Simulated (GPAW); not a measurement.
# AlP: what the settings do to the optical spectrum

How far do the settings move the optical read-outs of AlP? The cell comes from an older database entry, whose edges can differ from later determinations, mostly by under a per cent.

Method: DFT, PBE, plane-wave PAW (GPAW data sets), scalar-relativistic, RPA, optical limit, in GPAW 26.7.0.

This is a report of a sequence of runs, with most program output left out.

The database entry behind the starting cell differs from later determinations by our own check (0.1 to 0.3 % short, probably kX units), so it need not match the best structure at ambient conditions.

### 1. The structure

The structure is cubic, space group F-43m (No. 216). Conventional cell: a = 5.451 Å, b = 5.451 Å, c = 5.451 Å, α = 90.00°, β = 90.00°, γ = 90.00°. Nearest to P lie 4 Al at 2.36 Å. Nearest to Al lie 4 P at 2.36 Å. Farther neighbours are not listed.

As a file:

```cif
data_structure
_symmetry_space_group_name_H-M 'P 1'
_symmetry_Int_Tables_number 1
_cell_length_a 3.8544
_cell_length_b 3.8544
_cell_length_c 3.8544
_cell_angle_alpha 60.000
_cell_angle_beta 60.000
_cell_angle_gamma 60.000
_cell_volume 40.49
loop_
_atom_site_label
_atom_site_type_symbol
_atom_site_fract_x
_atom_site_fract_y
_atom_site_fract_z
_atom_site_occupancy
P1 P 0.75000 0.75000 0.75000 1
Al2 Al 0.00000 0.00000 0.00000 1
```

### 2. Bands for the response

The response needs many more empty bands than the density does.

This step: DFT, PBE, plane-wave PAW (GPAW data sets), scalar-relativistic, bands at fixed density (GPAW 26.7.0).

Input file nscf.py:

```python
from ase.dft.bandgap import bandgap
from gpaw import GPAW, FermiDirac

calc = GPAW('gs.gpw').fixed_density(kpts={'size': (13, 13, 13), 'gamma': True}, nbands=34, convergence={'bands': 28},
                                    occupations=FermiDirac(0.001), txt='nscf.txt')
print('gap (eV)', bandgap(calc, output=None)[0])
print('direct gap (eV)', bandgap(calc, direct=True, output=None)[0])
print('top band over the Fermi level (eV)', min(calc.get_eigenvalues(kpt=k)[27] for k in range(len(calc.get_ibz_k_points()))) - calc.get_fermi_level())
calc.write('full.gpw', mode='all')
```

The run is started by

```console
> OMP_NUM_THREADS=1 python nscf.py
```

Run time: 68 s. Hardware: 1 thread of Arm Neoverse V1, shared host; peak memory 0.21 GiB.

This step gave:

| Quantity | Value |
| --- | --- |
| gap on the k-mesh | 1.605 eV |
| direct gap on the mesh | 3.343 eV |

### 3. Dielectric function, RPA

Transitions between filled and empty bands, summed over the zone, give the optical response, so mesh, band count and broadening shape it.

The induced potential is part of this response.

This step: DFT, PBE, plane-wave PAW (GPAW data sets), scalar-relativistic, RPA, optical limit (GPAW 26.7.0).

Input file df.py:

```python
from gpaw.response.df import DielectricFunction

df = DielectricFunction('full.gpw', frequencies={'type': 'nonlinear', 'domega0': 0.03, 'omega2': 8},
                        ecut=70,
                        eta=0.12,
                        nbands=28,
                        txt='df.txt')
for direction in ['x']:
    df.get_dielectric_function(xc='RPA', direction=direction, filename=f'df_{direction}.csv')
```

The run is started by

```console
> OMP_NUM_THREADS=1 python df.py
```

Run time: 7.7 s. Hardware: 1 thread; peak memory 0.27 GiB.

Read-outs, printed or worked out from the files:

```
electronic dielectric constant ε∞, mean over x, y and z (by symmetry where fewer were run) : 7.463
main peak of Im epsilon, first axis                                                        : 4.628 eV
```

Values under the direct gap are tails of Lorentzian lines. Im ε, E ∥ x against photon energy; read off at these points:

```tsv
photon energy (eV)	Im ε, E ∥ x
0.00	0
0.50	0.0317
1.00	0.0681
1.50	0.116
2.00	0.190
2.50	0.326
3.00	0.668
3.50	2.77
4.00	12.2
4.50	21.2
4.61	23.5
5.00	15.1
5.50	12.1
6.00	7.74
6.50	6.90
7.00	5.07
7.50	4.52
8.00	2.85
8.50	3.06
9.00	2.56
9.50	1.96
10.00	1.69
10.50	1.37
11.00	1.45
11.50	0.771
12.00	0.821
12.50	0.603
13.00	0.687
13.50	0.429
```

The Im ε, E ∥ x has its highest peak at 4.61 eV. 

### 4. Scissors of 2 eV

The gap is opened by hand; the transitions move up and the static response falls.

df.py, as its differences from that of step 3:

```diff
@@ -6,2 +6,3 @@
                         nbands=28,
+                        eshift=2,
                         txt='df.txt')
```

The run is started by

```console
> OMP_NUM_THREADS=1 python df.py
```

Wall time 7.7 s (1 thread); peak memory 0.27 GiB.

Numbers from this step:

| Property | Result |
| --- | --- |
| electronic dielectric constant ε∞, mean over x, y and z (by symmetry where fewer were run) | 5.749 |
| main peak of Im epsilon, first axis | 6.628 eV |

The runs together. Im ε against photon energy; read off at these points:

```tsv
photon energy (eV)	base run	scissors of 2 eV
0.00	0	0
0.50	0.0317	0.0111
1.00	0.0681	0.0229
1.50	0.116	0.0363
2.00	0.190	0.0525
2.50	0.326	0.0734
3.00	0.668	0.102
3.50	2.77	0.145
4.00	12.2	0.215
4.50	21.2	0.348
4.61	23.5	0.394
5.00	15.1	0.690
5.50	12.1	2.82
6.00	7.74	12.2
6.50	6.90	21.3
6.60	6.79	23.5
7.00	5.07	15.3
7.50	4.52	12.3
8.00	2.85	7.90
8.50	3.06	7.08
9.00	2.56	5.23
9.50	1.96	4.67
10.00	1.69	2.95
10.50	1.37	3.14
11.00	1.45	2.66
11.50	0.771	2.05
12.00	0.821	1.76
12.50	0.603	1.44
13.00	0.687	1.52
13.50	0.429	0.819
```

ε∞ goes from 7.46 to 5.75 and the main peak goes from 4.63 to 6.63 eV, at about the same cost with the bands' step included (this step alone took 7.7 s, against 7.7 s).

### 5. Scissors of 3 eV

df.py, as its differences from that of step 4:

```diff
@@ -6,3 +6,3 @@
                         nbands=28,
-                        eshift=2,
+                        eshift=3,
                         txt='df.txt')
```

The run is started by

```console
> OMP_NUM_THREADS=1 python df.py
```

Run time: 7.7 s. Hardware: 1 thread; peak memory 0.27 GiB.

This step gave:

* electronic dielectric constant ε∞, mean over x, y and z (by symmetry where fewer were run): 5.205
* main peak of Im epsilon, first axis: 7.628 eV

The runs together. Im ε against photon energy; read off at these points:

```tsv
photon energy (eV)	base run	scissors of 3 eV
0.00	0	0
0.50	0.0317	0.00739
1.00	0.0681	0.0151
1.50	0.116	0.0237
2.00	0.190	0.0335
2.50	0.326	0.0454
3.00	0.668	0.0603
3.50	2.77	0.0803
4.00	12.2	0.108
4.50	21.2	0.150
4.61	23.5	0.163
5.00	15.1	0.220
5.50	12.1	0.353
6.00	7.74	0.695
6.50	6.90	2.82
7.00	5.07	12.2
7.50	4.52	21.3
7.61	3.88	23.7
8.00	2.85	15.3
8.50	3.06	12.3
9.00	2.56	7.96
9.50	1.96	7.09
10.00	1.69	5.27
10.50	1.37	4.70
11.00	1.45	2.98
11.50	0.771	3.17
12.00	0.821	2.69
12.50	0.603	2.07
13.00	0.687	1.79
13.50	0.429	1.47
```

ε∞ goes from 7.46 to 5.20 and the main peak goes from 4.63 to 7.63 eV, at about the same cost with the bands' step included (this step alone took 7.7 s, against 7.7 s).

### 6. ALDA kernel

The adiabatic LDA kernel adds short-range exchange and correlation to the response; in crystals it binds no excitons.

This step: DFT, PBE, plane-wave PAW (GPAW data sets), scalar-relativistic, linear-response TDDFT with the ALDA kernel, optical limit (GPAW 26.7.0).

Input file df.py:

```python
from gpaw.response.df import DielectricFunction

df = DielectricFunction('full.gpw', frequencies={'type': 'nonlinear', 'domega0': 0.03, 'omega2': 8},
                        ecut=70,
                        eta=0.12,
                        nbands=28,
                        txt='df.txt')
for direction in ['x']:
    df.get_dielectric_function(xc='ALDA', direction=direction, filename=f'df_{direction}.csv')
```

The run is started by

```console
> OMP_NUM_THREADS=1 python df.py
```

The job ended after 8.7 s (1 thread; peak memory 0.47 GiB).

Numbers from this step:

| Quantity | Value |
| --- | --- |
| electronic dielectric constant ε∞, mean over x, y and z (by symmetry where fewer were run) | 7.931 |
| main peak of Im epsilon, first axis | 4.597 eV |

The runs together. The Im ε by photon energy; read off at these points:

```tsv
photon energy (eV)	base run	ALDA kernel
0.00	0	0
0.50	0.0317	0.0352
1.00	0.0681	0.0759
1.50	0.116	0.130
2.00	0.190	0.214
2.50	0.326	0.370
3.00	0.668	0.770
3.50	2.77	3.29
4.00	12.2	14.8
4.50	21.2	24.5
4.61	23.5	26.0
5.00	15.1	15.5
5.50	12.1	12.5
6.00	7.74	7.77
6.50	6.90	6.96
7.00	5.07	4.94
7.50	4.52	4.30
8.00	2.85	2.81
8.50	3.06	3.05
9.00	2.56	2.53
9.50	1.96	1.84
10.00	1.69	1.61
10.50	1.37	1.26
11.00	1.45	1.32
11.50	0.771	0.694
12.00	0.821	0.765
12.50	0.603	0.560
13.00	0.687	0.614
13.50	0.429	0.382
```

ε∞ goes from 7.46 to 7.93 and the main peak goes from 4.63 to 4.60 eV, at about the same cost with the bands' step included (this step alone took 8.7 s, against 7.7 s).

### 7. ALDA kernel with scissors of 0.5 eV

df.py, as its differences from that of step 6:

```diff
@@ -6,2 +6,3 @@
                         nbands=28,
+                        eshift=0.5,
                         txt='df.txt')
```

The run is started by

```console
> OMP_NUM_THREADS=1 python df.py
```

Elapsed: 8.8 s, on 1 thread; peak memory 0.47 GiB.

This step gave:

* electronic dielectric constant ε∞, mean over x, y and z (by symmetry where fewer were run): 7.324
* main peak of Im epsilon, first axis: 5.100 eV

The runs together. Im ε against photon energy; read off at these points:

```tsv
photon energy (eV)	base run	ALDA kernel with scissors of 0.5 eV
0.00	0	0
0.50	0.0317	0.0258
1.00	0.0681	0.0548
1.50	0.116	0.0912
2.00	0.190	0.142
2.50	0.326	0.224
3.00	0.668	0.378
3.50	2.77	0.777
4.00	12.2	3.31
4.50	21.2	14.8
4.61	23.5	16.9
5.00	15.1	24.5
5.08	14.2	25.9
5.50	12.1	15.5
6.00	7.74	12.5
6.50	6.90	7.79
7.00	5.07	6.99
7.50	4.52	4.96
8.00	2.85	4.34
8.50	3.06	2.82
9.00	2.56	3.07
9.50	1.96	2.55
10.00	1.69	1.85
10.50	1.37	1.63
11.00	1.45	1.28
11.50	0.771	1.33
12.00	0.821	0.705
12.50	0.603	0.775
13.00	0.687	0.566
13.50	0.429	0.620
```

ε∞ goes from 7.46 to 7.32 and the main peak goes from 4.63 to 5.10 eV, at about the same cost with the bands' step included (this step alone took 8.8 s, against 7.7 s). Kernel and scissors change together here, so their effects are mixed.

### 8. ALDA kernel with scissors of 1 eV

ALDA on top of RPA lets exchange and correlation respond too.

df.py, as its differences from that of step 7:

```diff
@@ -6,3 +6,3 @@
                         nbands=28,
-                        eshift=0.5,
+                        eshift=1,
                         txt='df.txt')
```

The run is started by

```console
> OMP_NUM_THREADS=1 python df.py
```

Elapsed: 8.8 s, on 1 thread; peak memory 0.47 GiB.

Read-outs, printed or worked out from the files:

* electronic dielectric constant ε∞, mean over x, y and z (by symmetry where fewer were run): 6.820
* main peak of Im epsilon, first axis: 5.597 eV

The runs together. The Im ε by photon energy; read off at these points:

```tsv
photon energy (eV)	base run	ALDA kernel with scissors of 1 eV
0.00	0	0
0.50	0.0317	0.0196
1.00	0.0681	0.0411
1.50	0.116	0.0669
2.00	0.190	0.101
2.50	0.326	0.151
3.00	0.668	0.231
3.50	2.77	0.384
4.00	12.2	0.783
4.50	21.2	3.31
4.61	23.5	5.59
5.00	15.1	14.8
5.50	12.1	24.5
5.61	12.4	26.0
6.00	7.74	15.6
6.50	6.90	12.5
7.00	5.07	7.82
7.50	4.52	7.01
8.00	2.85	5.01
8.50	3.06	4.36
9.00	2.56	2.84
9.50	1.96	3.08
10.00	1.69	2.56
10.50	1.37	1.86
11.00	1.45	1.64
11.50	0.771	1.29
12.00	0.821	1.35
12.50	0.603	0.712
13.00	0.687	0.783
13.50	0.429	0.577
```

ε∞ goes from 7.46 to 6.82 and the main peak goes from 4.63 to 5.60 eV, at about the same cost with the bands' step included (this step alone took 8.8 s, against 7.7 s). Kernel and scissors change together here, so their effects are mixed.

### 9. Cost and result

Times include the step that made the bands; memory is that of the last step alone.

Times are for 1 thread of Arm Neoverse V1, shared host. Results by setting:

```tsv
no.	run	electronic dielectric constant ε∞, mean over x, y and z (by symmetry where fewer were run)	main peak of Im epsilon, first axis (eV)	time	memory (GiB)
1	dielectric function, RPA	7.463	4.628	75 s	0.27
2	scissors of 2 eV	5.749	6.628	75 s	0.27
3	scissors of 3 eV	5.205	7.628	75 s	0.27
4	ALDA kernel	7.931	4.597	76 s	0.47
5	ALDA kernel with scissors of 0.5 eV	7.324	5.100	76 s	0.47
6	ALDA kernel with scissors of 1 eV	6.820	5.597	76 s	0.47
```

### 10. Outcome

| Quantity | Value |
| --- | --- |
| electronic dielectric constant ε∞, mean over x, y and z (by symmetry where fewer were run) (RPA) | 7.46 |
| main peak of Im epsilon, first axis | 4.63 eV |

In words: ε∞ moves most in “scissors of 3 eV” (-30 %), “scissors of 2 eV” (-23 %) and “ALDA kernel with scissors of 1 eV” (-9 %). On the mesh the gap is 1.61 eV and the least direct gap 3.34 eV, so on this mesh the band edges lie at different points. Across the runs of step 9 the electronic dielectric constant ε∞, mean over x, y and z (by symmetry where fewer were run) runs from 5.20 (scissors of 3 eV) to 7.93 (ALDA kernel). In the base spectrum excitons and phonon-assisted transitions are missing; PBE gaps are as a rule too small, which pulls the onset down and ε∞ up. The sum runs over mesh points, so small or evenly spaced maxima can still be ripples of the mesh.

[Machine, clock and banner lines and Python warnings are left out of the logs.]

[Logs are printed without paths, hosts, clocks, repeated set-up lines and the standing remarks that a program may print on its own settings, such as how far it seeks lower states.]

[Hosts, paths, dates, database ids (printed as entryN), source tags and the programs' standing remarks are cut or masked in the printed files.]
